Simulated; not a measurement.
## What other settings do to the phonons of AgO (F-43m)

Wanted: the effect of changed and faulty phonon settings on AgO (F-43m).

Program: an electronic-structure code. Level of theory: DFT PBE, scalar-relativistic, plane waves, norm-conserving pseudopotentials. Results are calculated unless marked as measured.

Most raw output is cut from this account.

### 1. Set-up

It takes space group F-43m (No. 216, cubic). The conventional cell has a = 5.047 Å, b = 5.047 Å, c = 5.047 Å, α = 90.00°, β = 90.00°, γ = 90.00°. Ag has 4 O at 2.19 Å nearest. Nearest to O lie 4 Ag at 2.19 Å. Farther neighbours and most contacts between anions are not listed.

Structure file:

```cif
data_structure
_symmetry_space_group_name_H-M 'P 1'
_symmetry_Int_Tables_number 1
_cell_length_a 3.5687
_cell_length_b 3.5687
_cell_length_c 3.5687
_cell_angle_alpha 60.000
_cell_angle_beta 60.000
_cell_angle_gamma 60.000
_cell_volume 32.14
loop_
_atom_site_label
_atom_site_type_symbol
_atom_site_fract_x
_atom_site_fract_y
_atom_site_fract_z
_atom_site_occupancy
Ag1 Ag 0.00000 0.00000 0.00000 1
O2 O 0.25000 0.25000 0.25000 1
```

### 2. Linear response at the zone centre

The cell comes from relaxations at this level that are not shown. The zone centre is the only wavevector solved here; it holds the modes that light can see, as far as symmetry allows. No field response is asked, since the mesh shows no gap.

File input.yaml:

```yaml
crystal:
  lattice:
    - [0.0, 2.5234791959, 2.5234791959]
    - [2.5234791959, 0.0, 2.5234791959]
    - [2.5234791959, 2.5234791959, 0.0]
  atoms:
    - { symbol: Ag, position: [0.0, 0.0, 0.0] }
    - { symbol: O, position: [0.25, 0.25, 0.25] }
kpoints:
  mp_grid: { grid: [16, 16, 16] }
hamiltonian:
  xc: pbe
  pseudopotentials: { kind: nc }
scf:
  occupations: { method: methfessel_paxton, width: 0.15 }
output:
  eigenvalues: true
phonons:
  method: dfpt
```

Started as:

```bash
> dft run input.yaml --threads 4 --pin off --max-ram 7168MiB --backend cpu --events-out ev --progress --plain --runs-dir out
```

Wall time 56 s (4 threads of Arm Neoverse V2, shared host); peak memory 2.1 GiB; 3.6 min of CPU time.

This step gave:

```yaml
volume_per_atom: 16.07 Å³
gap_on_the_k_mesh: 0 eV
sum_rule_residual_before_enforcement: 2.26e-4 eV/Å²
point_group: -43m
highest_optical_mode_at_the_zone_centre_no_lo_to_term: 166.8 cm⁻¹
lowest_optical_zone_centre_mode: 166.8 cm⁻¹
```

Patterns of degenerate modes are one choice out of their space. Modes at Γ, with each element's share of the kinetic energy:

| mode | frequency (cm⁻¹) | symmetry | Ag % | O % |
| --- | --- | --- | --- | --- |
| 1 | 0.0 | acoustic | 87 | 13 |
| 2 | 0.0 | acoustic | 87 | 13 |
| 3 | 0.0 | acoustic | 87 | 13 |
| 4 | 166.8 | T2 | 13 | 87 |
| 5 | 166.8 | T2 | 13 | 87 |
| 6 | 166.8 | T2 | 13 | 87 |

Displacements in mode 4 (166.8 cm⁻¹), the largest set to 1:
```
Ag1  0.00 -0.15  0.00
O2   0.00  1.00 -0.02
```

Before it was imposed, the acoustic sum rule was missed by 2.3e-4 eV/Å². Small misses are needed for a sound result but don't prove that mesh and cutoff are converged. The lowest optical mode is real, 167 cm⁻¹.

### 3. Test: three SCF iterations

The change under test: three SCF iterations. The ground state may not be reached.

input.yaml: that of step 2 with these lines changed.

```diff
@@ -15,2 +15,3 @@
   occupations: { method: methfessel_paxton, width: 0.15 }
+  max_iter: 3
 output:
```

It took 19 s on 4 threads; peak memory 0.88 GiB.

The fault put into the input: too few SCF iterations.

### 4. Test: Fermi-Dirac smearing 0.25 eV

The change under test: Fermi-Dirac smearing 0.25 eV. Smearing changes how the states near the Fermi level or the gap screen a displacement. Against the base run the input also has a 2×2×2 q mesh.

input.yaml, the sections that differ from step 3:

```yaml
scf:
  occupations: { method: fermi_dirac, width: 0.25 }
phonons:
  method: dfpt
  qmesh: [2, 2, 2]
  temperatures: { t_max: 1000, t_step: 50 }
  qpath:
    path:
      - [[0.0, 0.0, 0.0], [-0.5, -0.5, 0.0], [-0.375, -0.375, 0.25]]
      - [[-0.375, 0.0, 0.375], [0.0, 0.0, 0.0], [0.0, 0.0, 0.5], [-0.5, -0.25, 0.25], [-0.5, -0.5, 0.0]]
    npoints: 10
# crystal, kpoints, hamiltonian, output: as in step 3
```

Elapsed: 4.4 min, on 4 threads; peak memory 4.3 GiB.

The run was cut off at the time limit after its SCF cycle had converged; no result of it is taken.

The program's message: “Warning: RAYON_NUM_THREADS=4 ignored (pool sized by the plan → 4); use --threads N
Output folde”

### 5. Test: Gaussian smearing 0.01 eV

The change under test: Gaussian smearing 0.01 eV. Smearing changes how the states near the Fermi level or the gap screen a displacement. Against the base run the input also has a 2×2×2 q mesh.

input.yaml: that of step 4 with these lines changed.

```diff
@@ -14,3 +14,3 @@
 scf:
-  occupations: { method: fermi_dirac, width: 0.25 }
+  occupations: { method: gaussian, width: 0.01 }
 output:
```

Run time: 3.6 min. Hardware: 4 threads; peak memory 4.8 GiB.

Numbers from this step:

- sum-rule residual before enforcement: 1.65e-4 eV/Å²
- lowest frequency on the path: -47.84 cm⁻¹
- highest frequency on the path or at a solved wavevector: 343.2 cm⁻¹
- highest optical mode at the zone centre (no LO-TO term): 212.1 cm⁻¹
- lowest optical zone-centre mode: 212.1 cm⁻¹
- lowest mode on the q mesh (acoustic modes at Γ apart): -37.88 cm⁻¹

Frequencies (cm⁻¹) solved at each irreducible wavevector; negative means imaginary. Frequencies by wavevector, by row:

| q in reciprocal lattice units | star | mode 1 | mode 2 | mode 3 | mode 4 | mode 5 | mode 6 |
| --- | --- | --- | --- | --- | --- | --- | --- |
| 0 0 0 | 1 | 0 | 0 | 0 | 212.1 | 212.1 | 212.1 |
| 0 0 -0.5 | 4 | -18.5 | -18.5 | 128.8 | 266.7 | 266.7 | 343.2 |
| 0 -0.5 -0.5 | 3 | -37.9 | -37.9 | 138.9 | 205.5 | 304.1 | 304.1 |

Patterns of degenerate modes are one choice out of their space. Modes at Γ, with each element's share of the kinetic energy:

| mode | frequency (cm⁻¹) | symmetry | Ag % | O % |
| --- | --- | --- | --- | --- |
| 1 | 0.0 | acoustic | 87 | 13 |
| 2 | 0.0 | acoustic | 87 | 13 |
| 3 | 0.0 | acoustic | 87 | 13 |
| 4 | 212.1 | T2 | 13 | 87 |
| 5 | 212.1 | T2 | 13 | 87 |
| 6 | 212.1 | T2 | 13 | 87 |

With Gaussian smearing 0.01 eV the modes at Γ move by up to 45.3 cm⁻¹.

### 6. Test: spin polarisation on

The change under test: spin polarisation on. A non-magnetic cell should fall back to the same result. Against the base run the input also has Gaussian smearing of 0.05 eV.

File input.yaml:

```yaml
crystal:
  lattice:
    - [0.0, 2.5234791959, 2.5234791959]
    - [2.5234791959, 0.0, 2.5234791959]
    - [2.5234791959, 2.5234791959, 0.0]
  atoms:
    - { symbol: Ag, position: [0.0, 0.0, 0.0], spin: 1.0 }
    - { symbol: O, position: [0.25, 0.25, 0.25] }
kpoints:
  mp_grid: { grid: [16, 16, 16] }
hamiltonian:
  xc: pbe
  pseudopotentials: { kind: nc }
scf:
  occupations: { method: gaussian, width: 0.05 }
output:
  eigenvalues: true
  populations: true
magnetization:
  spin_polarized: true
phonons:
  method: dfpt
```

Elapsed: 2 min, on 4 threads; peak memory 3.2 GiB; 8 min of CPU time.

Numbers from this step:

```yaml
sum_rule_residual_before_enforcement: 8.09e-5 eV/Å²
highest_optical_mode_at_the_zone_centre_no_lo_to_term: 152.7 cm⁻¹
lowest_optical_zone_centre_mode: 152.7 cm⁻¹
```

Patterns of degenerate modes are one choice out of their space. The modes at Γ (shares of kinetic energy by element, %):

| mode | frequency (cm⁻¹) | symmetry | Ag % | O % |
| --- | --- | --- | --- | --- |
| 1 | 0.0 | acoustic | 87 | 13 |
| 2 | 0.0 | acoustic | 87 | 13 |
| 3 | 0.0 | acoustic | 87 | 13 |
| 4 | 152.7 | T2 | 13 | 87 |
| 5 | 152.7 | T2 | 13 | 87 |
| 6 | 152.7 | T2 | 13 | 87 |

With spin polarisation on the modes at Γ move by up to 14.1 cm⁻¹.

### 7. What came out

| Item | Value |
| --- | --- |
| highest optical mode at the zone centre (no LO-TO term), base | 167 cm⁻¹ |
| lowest optical zone-centre mode, base | 167 cm⁻¹ |
| highest optical mode at the zone centre (no LO-TO term), Gaussian smearing 0.01 eV | 212 cm⁻¹ |
| lowest optical zone-centre mode, Gaussian smearing 0.01 eV | 212 cm⁻¹ |
| highest optical mode at the zone centre (no LO-TO term), spin polarisation on | 153 cm⁻¹ |
| lowest optical zone-centre mode, spin polarisation on | 153 cm⁻¹ |

In words: Of the tests that ran, the largest move (45.3 cm⁻¹) comes with Gaussian smearing 0.01 eV. With three SCF iterations the run did not converge: too few SCF iterations. With Fermi-Dirac smearing 0.25 eV the run was stopped at its time limit after 263 s, which says nothing on the setting. With Gaussian smearing 0.01 eV the modes at Γ move by up to 45.3 cm⁻¹. With spin polarisation on the modes at Γ move by up to 14.1 cm⁻¹. With no gap, or one that is small against the smearing, the frequencies hang on the k mesh and the smearing, most of all near Kohn anomalies. The base run is without spin polarisation, although the cell has an odd electron count. These are harmonic frequencies at zero temperature: anharmonic shifts, linewidths and thermal expansion are left out.

[Logs are printed without paths, hosts, clocks, repeated set-up lines and the standing remarks that a program may print on its own settings, such as how far it seeks lower states.]

[Hosts, paths, dates, database ids (printed as entryN), source tags and the programs' standing remarks are cut or masked in the printed files.]
